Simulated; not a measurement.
# CaFe2As2: parallel and opposed starts

Does CaFe2As2 prefer parallel or opposed moments?

Main program and level: unnamed code; PBEsol; plane-wave spin-polarised DFT, collinear, default PAW files, self-consistent single point.

The experiments to compare with:

“Low energy spin dynamics in the antiferromagnetic phase of CaFe2As2” (2009, arxiv:0902.4492) quotes from earlier work for CaFe2As2, orthorhombic, antiferromagnetic (earlier neutron work quoted by the paper): moment (ordered moment per Fe) about 0.8 μB [Literature neutron value, given elsewhere in the paper as roughly 0.8; measured on …].

## Step 1: Starting point

It takes space group Fmmm (No. 69, orthorhombic). The conventional cell has a = 5.488 Å, b = 5.495 Å, c = 11.802 Å, α = 90.00°, β = 90.00°, γ = 90.00°. Nearest to Ca lie 8 As at 3.11 Å. Nearest to Fe lie 4 As at 2.45 Å. Nearest to As lie 4 Fe at 2.45 Å and 1 As at 2.92 Å and 4 Ca at 3.11 Å. Farther neighbours are not listed.

## Step 2: Order 1, typed as ferro ++

The first start has every moment pointing the same way.

File input.yaml:

```yaml
crystal:
  lattice:
    - [0.0, 2.7476037344, 5.9011939204]
    - [2.7440008356, 0.0, 5.9011939204]
    - [2.7440008356, 2.7476037344, 0.0]
  atoms:
    - { symbol: Ca, position: [0.5, 0.5, 0.5] }
    - { symbol: Fe, position: [0.25, 0.25, 0.25], spin: 2.8 }
    - { symbol: Fe, position: [0.75, 0.75, 0.75], spin: 2.8 }
    - { symbol: As, position: [0.8762355, 0.8762355, 0.1237645] }
    - { symbol: As, position: [0.1237645, 0.1237645, 0.8762355] }
magnetization:
  spin_polarized: true
kpoints:
  mp_grid: { grid: [12, 12, 12] }
hamiltonian:
  xc: pbesol
scf:
  occupations: { method: fermi_dirac, width: 0.1 }
  lower_state_search: "off"
checkpoint:
  write: ground.run
  compress: false
  write_wavefunctions: false
  write_every: 100000
output:
  write_density: true
  write_potential: true
  elf: true
  volumetric_format: npy
```

Launch:

```
dft run input.yaml --threads 4 --pin off --max-ram 8192MiB --backend cpu --events-out ev --progress --plain --runs-dir out
```

Numbers of over 12 decimals in the logs are rounded to 6 here.

What it wrote:

```text
Engine: dft, x86_64-unknown-linux-gnu
Pseudopotentials: kind: paw
Pseudopotential: Ca, paw, valence charge 10, recommended cutoff 420 eV (normal), Ca.paw
Pseudopotential: Fe, paw, valence charge 16, recommended cutoff 420 eV (normal), Fe.paw
Pseudopotential: As, paw, valence charge 15, recommended cutoff 420 eV (normal), As.paw
Functional definition: PBEsol
  exchange = pbesol_x
  correlation = pbesol_c
Crystal: 5 atoms, lattice volume = 88.983 Å³
Basis set: ecut = 420 eV, 1759 PW (Γ)
Bands: 47, of which v1, the nominal top of the filled ones, is band 36 counted from 1 (35 counted from 0)
Symmetry: 8 space group operations
Space group: Fmmm (ITA 69), of the structure as read, at distance tolerance 4.5e-5 Å
Magnetic group: BNS 69.521 (UNI 619), of the structure as read, at distance tolerance 4.5e-5 Å
k-points: 280 of 1728
Non-local potential: Ca, projectors of the file, l = 0: 3, l = 1: 2, l = 2: 2
Non-local potential: Fe, projectors of the file, l = 0: 3, l = 1: 2, l = 2: 3, l = 3: 1
Non-local potential: As, projectors of the file, l = 0: 2, l = 1: 2, l = 2: 3, l = 3: 1
PAW form: soft (Blöchl's): semilocal exchange-correlation on the pseudo side does not see the compensation charge
PAW frozen core: Ca, regenerated for the run's functional, and the local potential with it (the file was generated under x = pbe(κ = 0.804, μ = 0.219515), c = pbe(β = 0.066725))
PAW frozen core: Fe, regenerated for the run's functional, and the local potential with it (the file was generated under x = pbe(κ = 0.804, μ = 0.219515), c = pbe(β = 0.066725))
PAW frozen core: As, regenerated for the run's functional, and the local potential with it (the file was generated under x = pbe(κ = 0.804, μ = 0.219515), c = pbe(β = 0.066725))
PAW one-centre angular grid: Ca, 110 points (default); XC on 64 Gauss nodes
PAW one-centre angular grid: Fe, 590 points (default); XC on 64 Gauss nodes
PAW one-centre angular grid: As, 590 points (default); XC on 64 Gauss nodes
Initial density: superposition of atomic densities (chi_scale 0.1, normalization cell, long waves kept (reshape's long-wave potential 0.02 eV rms))
Starting moments: Σ|m| = 5.6 μB on 2 of 5 sites
Initial wavefunctions: pseudopotential atomic-orbital guess
Functional: x = pbesol(κ = 0.804, μ = 0.123457), c = pbesol(β = 0.046)
SCF iter   1: F=—  HF=-20321.630084 eV  |F-HF|=—  |Δ(HF+E_count)|=         —  Δρ=8.78e-2 (↑2.83e-2 ↓8.78e-2)  dr2=1.51e1  dr2_m=1.30e0  M=3.755 μB ∫|m|=4.040 μB  β_m=0.30  ethr=3.10e-3  ⟨swp⟩=7.8  Hψ=110246  notcnv=0  defer=10
preconditioner: auto → Kerker (q_TF=auto, 2.634 Å⁻¹)  [metal: Δε(μ)=0.002 eV  Ē_g=6.610 eV  σ=0.100 eV  W_gap=0.00  n_scr=32 (ndim 8)  ℏωp=20.8 eV  f_vac=0.000  D(μ)=5.97/eV (n_scr^D=62)]
spin=Collinear: Kerker preconditioning applied to the charge; magnetization (m = ρ↑ − ρ↓) channel mixes plain (no charge-response kernel on spin).
SCF iter   2: F=—  HF=-20320.560598 eV  |F-HF|=—  |Δ(HF+E_count)|=    1.07e0  Δρ=4.02e-2 (↑4.02e-2 ↓3.53e-2)  dr2=4.30e0  dr2_m=6.03e-2  M=4.824 μB ∫|m|=5.082 μB  β_m=1.00  ethr=3.10e-3  ⟨swp⟩=3.0  Hψ=59235  notcnv=0  defer=716
SCF iter   3: F=—  HF=-20320.208190 eV  |F-HF|=—  |Δ(HF+E_count)|=   3.52e-1  Δρ=1.54e-2 (↑1.48e-2 ↓1.54e-2)  dr2=1.24e0  dr2_m=1.40e-2  M=4.565 μB ∫|m|=4.928 μB  β_m=0.30  ethr=3.10e-3  ⟨swp⟩=2.4  Hψ=40600  notcnv=0  defer=518
SCF iter   4: F=—  HF=-20319.838145 eV  |F-HF|=—  |Δ(HF+E_count)|=   3.70e-1  Δρ=5.11e-3 (↑5.11e-3 ↓4.84e-3)  dr2=5.72e-2  dr2_m=5.15e-3  M=4.705 μB ∫|m|=5.036 μB  β_m=1.00  ethr=1.72e-3  ⟨swp⟩=3.3  Hψ=52105  notcnv=0  defer=522
SCF iter   5: F=—  HF=-20319.822736 eV  |F-HF|=—  |Δ(HF+E_count)|=   1.54e-2  Δρ=5.64e-3 (↑2.88e-3 ↓5.64e-3)  dr2=5.22e-2  dr2_m=3.99e-3  M=4.788 μB ∫|m|=5.121 μB  β_m=1.00  ethr=7.95e-5  ⟨swp⟩=2.0  Hψ=50318  notcnv=0  defer=631
SCF iter   6: F=—  HF=-20319.819456 eV  |F-HF|=—  |Δ(HF+E_count)|=   3.28e-3  Δρ=8.35e-4 (↑8.35e-4 ↓6.64e-4)  dr2=1.47e-3  dr2_m=9.90e-5  M=4.774 μB ∫|m|=5.114 μB  β_m=0.30  ethr=7.24e-5  ⟨swp⟩=2.0  Hψ=42086  notcnv=0  defer=728
SCF iter   7: F=—  HF=-20319.821312 eV  |F-HF|=—  |Δ(HF+E_count)|=   1.86e-3  Δρ=1.23e-3 (↑6.33e-4 ↓1.23e-3)  dr2=2.21e-3  dr2_m=1.71e-4  M=4.763 μB ∫|m|=5.105 μB  β_m=0.30  ethr=2.04e-6  ⟨swp⟩=2.0  Hψ=43713  notcnv=0  defer=728
Mixer restart at iter 7: flushing history
spin-set hold released at iteration 7 (site moments contracting): the magnetisation degrees of freedom join the quasi-Newton model from the next iteration; the mixer history was flushed
SCF iter   8: F=—  HF=-20319.823951 eV  |F-HF|=—  |Δ(HF+E_count)|=   2.64e-3  Δρ=5.59e-4 (↑3.85e-4 ↓5.59e-4)  dr2=5.53e-4  dr2_m=6.28e-5  M=4.771 μB ∫|m|=5.114 μB  β_m=0.58  ethr=2.04e-6  ⟨swp⟩=2.2  Hψ=31862  notcnv=0  defer=728
SCF iter   9: F=—  HF=-20319.827462 eV  |F-HF|=—  |Δ(HF+E_count)|=   3.51e-3  Δρ=1.79e-3 (↑1.25e-3 ↓1.79e-3)  dr2=7.94e-3  dr2_m=1.07e-4  M=4.759 μB ∫|m|=5.105 μB  β_m=0.45  ethr=7.68e-7  ⟨swp⟩=2.0  Hψ=46920  notcnv=0  defer=728
SCF iter  10: F=—  HF=-20319.826841 eV  |F-HF|=—  |Δ(HF+E_count)|=   6.21e-4  Δρ=3.41e-4 (↑1.62e-4 ↓3.41e-4)  dr2=7.60e-5  dr2_m=4.00e-5  M=4.779 μB ∫|m|=5.124 μB  β_m=0.67  ethr=7.68e-7  ⟨swp⟩=2.0  Hψ=46540  notcnv=0  defer=728
SCF iter  11: F=—  HF=-20319.826870 eV  |F-HF|=—  |Δ(HF+E_count)|=   2.93e-5  Δρ=1.85e-4 (↑7.38e-5 ↓1.85e-4)  dr2=2.78e-5  dr2_m=1.08e-5  M=4.781 μB ∫|m|=5.127 μB  β_m=0.74  ethr=1.06e-7  ⟨swp⟩=2.6  Hψ=39757  notcnv=0  defer=731
SCF iter  12: F=—  HF=-20319.826871 eV  |F-HF|=—  |Δ(HF+E_count)|=   6.54e-7  Δρ=7.83e-5 (↑1.67e-5 ↓7.83e-5)  dr2=5.71e-6  dr2_m=1.34e-6  M=4.783 μB ∫|m|=5.129 μB  β_m=0.87  ethr=3.86e-8  ⟨swp⟩=2.0  Hψ=40055  notcnv=0  defer=733
SCF iter  13: F=—  HF=-20319.826871 eV  |F-HF|=—  |Δ(HF+E_count)|=   1.21e-8  Δρ=2.42e-5 (↑2.42e-5 ↓1.69e-5)  dr2=1.41e-6  dr2_m=4.55e-8  M=4.783 μB ∫|m|=5.130 μB  β_m=0.94  ethr=7.93e-9  ⟨swp⟩=2.0  Hψ=30395  notcnv=0  defer=734
SCF iter  14: F=—  HF=-20319.826871 eV  |F-HF|=—  |Δ(HF+E_count)|=   1.15e-8  Δρ=1.28e-5 (↑1.28e-5 ↓7.68e-6)  dr2=3.45e-7  dr2_m=7.13e-9  M=4.784 μB ∫|m|=5.130 μB  β_m=0.81  ethr=1.96e-9  ⟨swp⟩=1.0  Hψ=25571  notcnv=0  defer=734
iter 15 met the thresholds in force, and the SCF goes on: an eigenvalue changes by 0.92 meV, over its tolerance of 0.50 meV (output.eigenvalues, Limitations)
SCF iter  15: F=-20319.826871 eV  HF=-20319.826871 eV  |F-HF|=3.56e-8  |Δ(HF+E_count)|=   3.76e-8  Δρ=5.84e-6 (↑1.06e-6 ↓5.84e-6)  dr2=4.58e-8  dr2_m=5.82e-9  M=4.784 μB ∫|m|=5.130 μB  β_m=0.90  ethr=1.39e-10  ⟨swp⟩=8.8  Hψ=76398  notcnv=0
SCF iter  16: F=-20319.826871 eV  HF=-20319.826871 eV  |F-HF|=7.19e-9  |Δ(HF+E_count)|=  7.39e-10  Δρ=2.08e-6 (↑6.64e-7 ↓2.08e-6)  dr2=7.68e-9  dr2_m=5.08e-10  M=4.784 μB ∫|m|=5.130 μB  ethr=6.36e-11  ⟨swp⟩=1.0  Hψ=54275  notcnv=0
SCF 1 converged in 16 iterations: F = -20319.826871 eV  dr2 = 7.68e-9
  greatest PAW one-centre occupation: 1.003 electrons in one spin orbital (limit 2), on the Fe atom at site 2 (counted from 0), in its partial waves of l = 1
SCF converged after 16 iterations
an eigenvalue changed by more than its tolerance at an iteration that met the thresholds in force, so the SCF went on 1 time: the last check found none over its tolerance
Magnetization: 4.7840 μB (38.3920 up, 33.6080 down)
Absolute magnetization: 5.1348 μB (∫|ρ↑−ρ↓|, with the PAW one-centre terms)
Spin contamination: 0.1716 ħ² per cell (⟨S²⟩ above its minimum at these occupations)
Per-site moments (μB) at R_I (Å): [(0.038281, 1.282287), (2.320227, 1.009527), (2.320227, 1.009527), (-0.024365, 1.009527), (-0.024365, 1.009527)]
Free energy (F): -20319.826871 eV
Harris-Foulkes:  -20319.826871 eV  (|F-HF|=7.19e-9)
Internal energy: -20319.684506 eV  (E = F + TS)
E sigma→0 (E₀):  -20319.755689 eV
Entropy (-TS):   -0.142365 eV (-28.473 meV/atom)
Fermi energy:    12.495746 eV
--- Per-component energies (eV) ---
  E_band       = -1116.170248
  E_kinetic    = 1184.759650
  E_local      = -10052.311531  (includes V_loc(G=0)·N_el)
  E_nonlocal   = -824.089084
  E_hartree    = 4705.867863
  E_xc         = -526.590187
  E_vxc        = -630.640460  (∫ρ·V_xc dr)
  E_paw        = -7097.743721  (= ΣΔE_a)
  E_vpaw       = -205.634779  (= ΣTr[D̂ρ^β])
  E_aug_tail   = 0.001727  (compensation charges beyond the density's cutoff)
  E_ewald      = -7711.989280
  E_core_change = 2.410055  (= ΣΔE_core)
  E_smearing   = -0.142365  (= −TS)
  E_closure    = -0.000000  (closes the sum)
  Σ components = -20319.826871   (vs F -20319.826871, Δ=0.00e0)
--- Band table (eV; the first three rows and the last of 560) ---
  k-point 0 ↑: bands = [... 32 lower, 10.5171, 10.9010, 11.4142, 11.4196, 11.7596, 13.2147, 13.3974, 13.3983, ... 7 higher]
  k-point 1 ↑: bands = [... 32 lower, 10.4954, 10.8696, 11.2776, 11.2828, 11.9114, 12.6135, 13.3255, 13.7734, ... 7 higher]
  k-point 2 ↑: bands = [... 32 lower, 10.4579, 10.7766, 11.0232, 11.0558, 12.0260, 12.1739, 13.1728, 14.1073, ... 7 higher]
  k-point 279 ↓: bands = [... 32 lower, 11.8091, 13.1526, 13.2615, 13.2645, 13.5384, 13.9659, 14.3505, 15.0503, ... 7 higher]
```

Wall time 49 s (4 threads of Intel Xeon Platinum 8375C at 2.90GHz (Ice Lake), shared host); peak memory 1.7 GiB; 3 min of CPU time.

Site moment by atom:

| atom | site moment (μB) |
| --- | --- |
| Ca1 | 0.04 |
| Fe2 | 2.32 |
| Fe3 | 2.32 |
| As4 | -0.02 |
| As5 | -0.02 |

The run ends ferromagnetic, with moments up to 2.32 μB.

Spin density in the ac plane of the conventional cell at fractional y = 0.000, with atoms of Ca and As within 0.2 Å of it.

Ten even steps from '_' (-2.05 × 1e-2 e/Å³) to '@' (0.94 × 1e-2 e/Å³), each cell a mean:
```
**##@@@@@@@@@@@@@@@@@@@@@@%%##
**##%%%%####**++++**##%%%%%%##
####**++++++======++++******##
==--::--++++==--====++==::::==
____..--++++==----++++==::..__
..::======++--::--==++====--..
::==++++==--..____::--==++==--
--==++++--..__....__::==++==--
--==++++==--++**++==--==++====
==++******############****++==
**####%%@@@@##**##%%@@%%%%##**
@@@@@@@@@@@@##**##%%@@@@@@@@@@
@@@@@@@@@@@@##**##%%@@@@@@@@@@
++**####%%%%##**##%%%%%%##**++
====++******######****++++++==
--==++==--::--++==::::==++====
--==++++--..______..::==++++--
::--++======::....--====++==::
__..--==++++==::--++++==--::__
..__..--++++==----++++==::__..
**++--==++++==--====++==--==++
######******++====++****######
**##@@@@%%####****##%%%%@@%%##
**##@@@@@@@@@@@@@@@@@@@@@@%%##
```
Columns run along a (5.5 Å), rows up along c (11.8 Å), edges of the conventional cell, whose origin can differ from the input's. Atoms in or near the plane, at fractional coordinates: Ca at (0.50, 0.00), Ca at (0.00, 0.50), As at (0.50, 0.38), As at (0.00, 0.88), As at (0.00, 0.12), As at (0.50, 0.62).

Valence density in the ac plane of the conventional cell at fractional y = 0.000, with atoms of Ca and As within 0.2 Å of it. It is the smooth field of the valence electrons, not physical close to the nuclei.

Ten steps, logarithmic in the rise over the least value, from '0' (0 e/Å³) to '9' (23 e/Å³), each cell a mean:
```
110003566410011
542101233100135
973100000001259
863100000001248
321100000001123
111110000011111
000111111111000
000012454211000
000013798521000
100013698420000
531001233210024
763000111100256
653001111100146
321012455210013
000013799520000
000013687421000
000011233211000
001111111111100
111110000011111
532100000001135
973100000001259
963100010000248
321001354200123
110003676410011
```
Columns run along a (5.5 Å), rows up along c (11.8 Å), edges of the conventional cell, whose origin can differ from the input's. Atoms in or near the plane, at fractional coordinates: Ca at (0.50, 0.00), Ca at (0.00, 0.50), As at (0.50, 0.38), As at (0.00, 0.88), As at (0.00, 0.12), As at (0.50, 0.62).

ELF in the ac plane of the conventional cell at fractional y = 0.000, with atoms of Ca and As within 0.2 Å of it. It is the smooth field of the valence electrons, not physical close to the nuclei.

Values, 24 rows by 15 columns, each cell a mean:
```
0.53 0.52 0.45 0.23 0.13 0.56 0.83 0.82 0.84 0.75 0.26 0.12 0.37 0.50 0.53
0.52 0.61 0.66 0.51 0.17 0.19 0.47 0.64 0.58 0.30 0.10 0.36 0.63 0.65 0.56
0.24 0.41 0.64 0.63 0.37 0.13 0.08 0.09 0.08 0.08 0.23 0.56 0.66 0.55 0.27
0.26 0.45 0.62 0.59 0.41 0.25 0.16 0.13 0.14 0.20 0.33 0.53 0.63 0.55 0.32
0.49 0.54 0.54 0.45 0.34 0.27 0.24 0.22 0.23 0.25 0.30 0.40 0.51 0.55 0.51
0.42 0.41 0.37 0.33 0.31 0.30 0.30 0.31 0.31 0.30 0.31 0.32 0.35 0.39 0.41
0.27 0.27 0.29 0.31 0.36 0.43 0.47 0.47 0.47 0.45 0.40 0.33 0.30 0.28 0.27
0.20 0.22 0.27 0.37 0.51 0.59 0.54 0.44 0.48 0.57 0.56 0.43 0.31 0.24 0.21
0.09 0.12 0.22 0.44 0.62 0.62 0.38 0.21 0.27 0.54 0.64 0.54 0.31 0.16 0.10
0.22 0.14 0.10 0.33 0.63 0.65 0.46 0.29 0.36 0.60 0.67 0.49 0.16 0.09 0.19
0.78 0.65 0.29 0.14 0.44 0.62 0.62 0.59 0.61 0.63 0.56 0.23 0.14 0.51 0.75
0.80 0.84 0.60 0.12 0.18 0.36 0.43 0.45 0.45 0.40 0.27 0.09 0.35 0.80 0.83
0.82 0.83 0.53 0.10 0.24 0.45 0.52 0.53 0.53 0.49 0.36 0.12 0.30 0.75 0.84
0.63 0.46 0.16 0.18 0.54 0.66 0.61 0.52 0.56 0.65 0.63 0.33 0.12 0.33 0.58
0.09 0.07 0.13 0.39 0.64 0.64 0.39 0.23 0.28 0.56 0.66 0.53 0.22 0.09 0.09
0.13 0.17 0.26 0.43 0.60 0.61 0.43 0.26 0.33 0.56 0.63 0.51 0.32 0.20 0.14
0.23 0.24 0.28 0.34 0.46 0.54 0.54 0.49 0.52 0.56 0.51 0.39 0.30 0.25 0.23
0.31 0.30 0.30 0.31 0.34 0.37 0.41 0.42 0.41 0.39 0.35 0.32 0.30 0.30 0.31
0.47 0.47 0.43 0.36 0.31 0.29 0.27 0.27 0.27 0.28 0.30 0.34 0.40 0.46 0.47
0.44 0.54 0.58 0.51 0.36 0.27 0.22 0.20 0.21 0.24 0.31 0.44 0.57 0.58 0.48
0.22 0.40 0.62 0.62 0.42 0.22 0.12 0.09 0.10 0.16 0.32 0.55 0.64 0.53 0.25
0.29 0.48 0.66 0.63 0.31 0.09 0.13 0.22 0.19 0.10 0.18 0.51 0.67 0.58 0.35
0.59 0.63 0.62 0.42 0.12 0.30 0.67 0.78 0.74 0.49 0.14 0.26 0.56 0.63 0.60
0.45 0.43 0.35 0.16 0.13 0.63 0.84 0.80 0.83 0.79 0.32 0.10 0.28 0.41 0.45
```
Columns run along a (5.5 Å), rows up along c (11.8 Å), edges of the conventional cell, whose origin can differ from the input's. Atoms in or near the plane, at fractional coordinates: Ca at (0.50, 0.00), Ca at (0.00, 0.50), As at (0.50, 0.38), As at (0.00, 0.88), As at (0.00, 0.12), As at (0.50, 0.62).

## Step 3: Order 2, typed as antiferro +−

Now an order with opposed moments, at the same cutoff and smearing.

input.yaml, the sections that differ from step 2:

```yaml
crystal:
  lattice:
    - [0.0, 2.7476037344, 5.9011939204]
    - [2.7440008356, 0.0, 5.9011939204]
    - [2.7440008356, 2.7476037344, 0.0]
  atoms:
    - { symbol: Ca, position: [0.5, 0.5, 0.5] }
    - { symbol: Fe, position: [0.25, 0.25, 0.25], spin: 2.8 }
    - { symbol: Fe, position: [0.75, 0.75, 0.75], spin: -2.8 }
    - { symbol: As, position: [0.8762355, 0.8762355, 0.1237645] }
    - { symbol: As, position: [0.1237645, 0.1237645, 0.8762355] }
# magnetization, kpoints, hamiltonian, scf, checkpoint: as in step 2
# output: removed
```

What it wrote:

```text
[...]
Crystal: 5 atoms, lattice volume = 88.983 Å³
Basis set: ecut = 420 eV, 1759 PW (Γ)
Bands: 47, of which v1, the nominal top of the filled ones, is band 36 counted from 1 (35 counted from 0)
Symmetry: 4 space group operations
[...]
k-points: 280 of 1728 (time reversal used)
[...]
Starting moments: Σ|m| = 5.6 μB on 2 of 5 sites
Starting magnetic order: antiferromagnet; an inversion exchanges its spin sublattices: spin-degenerate at every k-point
[...]
SCF iter   1: F=—  HF=-20321.748155 eV  |F-HF|=—  |Δ(HF+E_count)|=         —  Δρ=7.42e-2 (↑7.42e-2 ↓7.42e-2)  dr2=1.74e1  dr2_m=2.02e0  M=-0.000 μB ∫|m|=3.742 μB  β_m=0.30  ethr=3.10e-3  ⟨swp⟩=7.2  Hψ=109876  notcnv=0  defer=179
[...]
SCF iter  22: F=-20319.780882 eV  HF=-20319.780882 eV  |F-HF|=8.92e-8  |Δ(HF+E_count)|=   1.18e-6  Δρ=5.14e-6 (↑5.14e-6 ↓3.62e-6)  dr2=9.42e-8  dr2_m=3.75e-9  M=0.000 μB ∫|m|=4.366 μB  ethr=5.47e-11  ⟨swp⟩=1.0  Hψ=76154  notcnv=0
SCF 1 converged in 22 iterations: F = -20319.780882 eV  dr2 = 9.42e-8
[...]
SCF converged after 22 iterations
[...]
Magnetization: 0.0000 μB (36.0000 up, 36.0000 down)
Absolute magnetization: 4.3704 μB (∫|ρ↑−ρ↓|, with the PAW one-centre terms)
[...]
Per-site moments (μB) at R_I (Å): [(2.2238111477709476e-7, 1.282287), (1.969649, 1.009527), (-1.969629, 1.009527), (-2.4867323881233303e-7, 1.009527), (-2.4867323877660714e-7, 1.009527)]
Free energy (F): -20319.780882 eV
[...]
Internal energy: -20319.583118 eV  (E = F + TS)
E sigma→0 (E₀):  -20319.682000 eV
Entropy (-TS):   -0.197765 eV (-39.553 meV/atom)
Fermi energy:    12.567240 eV
[...]
```

Run time: 97 s. Hardware: 4 threads; peak memory 1.8 GiB; 6.2 min of CPU time.

Site moment by atom:

| atom | site moment (μB) |
| --- | --- |
| Ca1 | 0.00 |
| Fe2 | 1.97 |
| Fe3 | -1.97 |
| As4 | 0.00 |
| As5 | 0.00 |

The run ends antiferromagnetic, with moments up to 1.97 μB, 9.20 meV an atom above the first run in free energy.

## Step 4: Order 3, typed as antiferro q=(1/2,1/2,0) +−−+

Wavevectors q are in fractions of the reciprocal vectors of the first cell as typed.

The cell is doubled to 10 atoms to hold this order.

input.yaml, the sections that differ from step 3:

```yaml
crystal:
  lattice:
    - [0.0, 5.4952074688, 11.8023878408]
    - [2.7440008356, 2.7476037344, 11.8023878408]
    - [2.7440008356, 2.7476037344, 0.0]
  atoms:
    - { symbol: Ca, position: [0.0, 0.5, 0.5] }
    - { symbol: Ca, position: [0.5, 0.5, 0.5] }
    - { symbol: Fe, position: [0.0, 0.25, 0.25], spin: 2.8 }
    - { symbol: Fe, position: [0.5, 0.25, 0.25], spin: -2.8 }
    - { symbol: Fe, position: [0.0, 0.75, 0.75], spin: -2.8 }
    - { symbol: Fe, position: [0.5, 0.75, 0.75], spin: 2.8 }
    - { symbol: As, position: [0.0, 0.8762355, 0.1237645] }
    - { symbol: As, position: [0.5, 0.8762355, 0.1237645] }
    - { symbol: As, position: [0.0, 0.1237645, 0.8762355] }
    - { symbol: As, position: [0.5, 0.1237645, 0.8762355] }
kpoints:
  mp_grid: { grid: [6, 12, 12] }
# magnetization, hamiltonian, scf, checkpoint: as in step 3
```

What it wrote:

```text
[...]
Crystal: 10 atoms, lattice volume = 177.966 Å³
Basis set: ecut = 420 eV, 3519 PW (Γ)
Bands: 94, of which v1, the nominal top of the filled ones, is band 72 counted from 1 (71 counted from 0)
Symmetry: 8 space group operations
[...]
k-points: 154 of 864
[...]
Starting moments: Σ|m| = 11.2 μB on 4 of 10 sites
[...]
Free energy (F): -40639.539891 eV
[...]
Internal energy: -40639.203395 eV  (E = F + TS)
E sigma→0 (E₀):  -40639.371643 eV
Entropy (-TS):   -0.336496 eV (-33.650 meV/atom)
Fermi energy:    12.520647 eV
[...]
[key lines of the parts left out:]
SCF converged after 20 iterations
Magnetization: 0.0000 μB (72.0000 up, 72.0000 down)
```

The job ended after 70 s (4 threads; peak memory 3 GiB).

Site moment by atom:

| atom | site moment (μB) |
| --- | --- |
| Ca1 | 0.00 |
| Ca2 | 0.00 |
| Fe3 | 2.22 |
| Fe4 | -2.22 |
| Fe5 | -2.22 |
| Fe6 | 2.22 |
| As7 | 0.03 |
| As8 | -0.03 |
| As9 | -0.03 |
| As10 | 0.03 |

The run ends antiferromagnetic, with moments up to 2.22 μB, 11.4 meV an atom above the first run in free energy.

(Continued in part 2 of 2.)

[Logs and program files are shortened in this print: banners, set-up blocks, solver, clock and traceback lines can be left out without a mark of their own.]

[Logs are printed without paths, hosts, clocks, repeated set-up lines and the standing remarks that a program may print on its own settings, such as how far it seeks lower states.]

[Hosts, paths, dates, database ids (printed as entryN), source tags and the programs' standing remarks are cut or masked in the printed files.]

[Where a cell is said to come from a database of computed structures, the database is the Materials Project.]
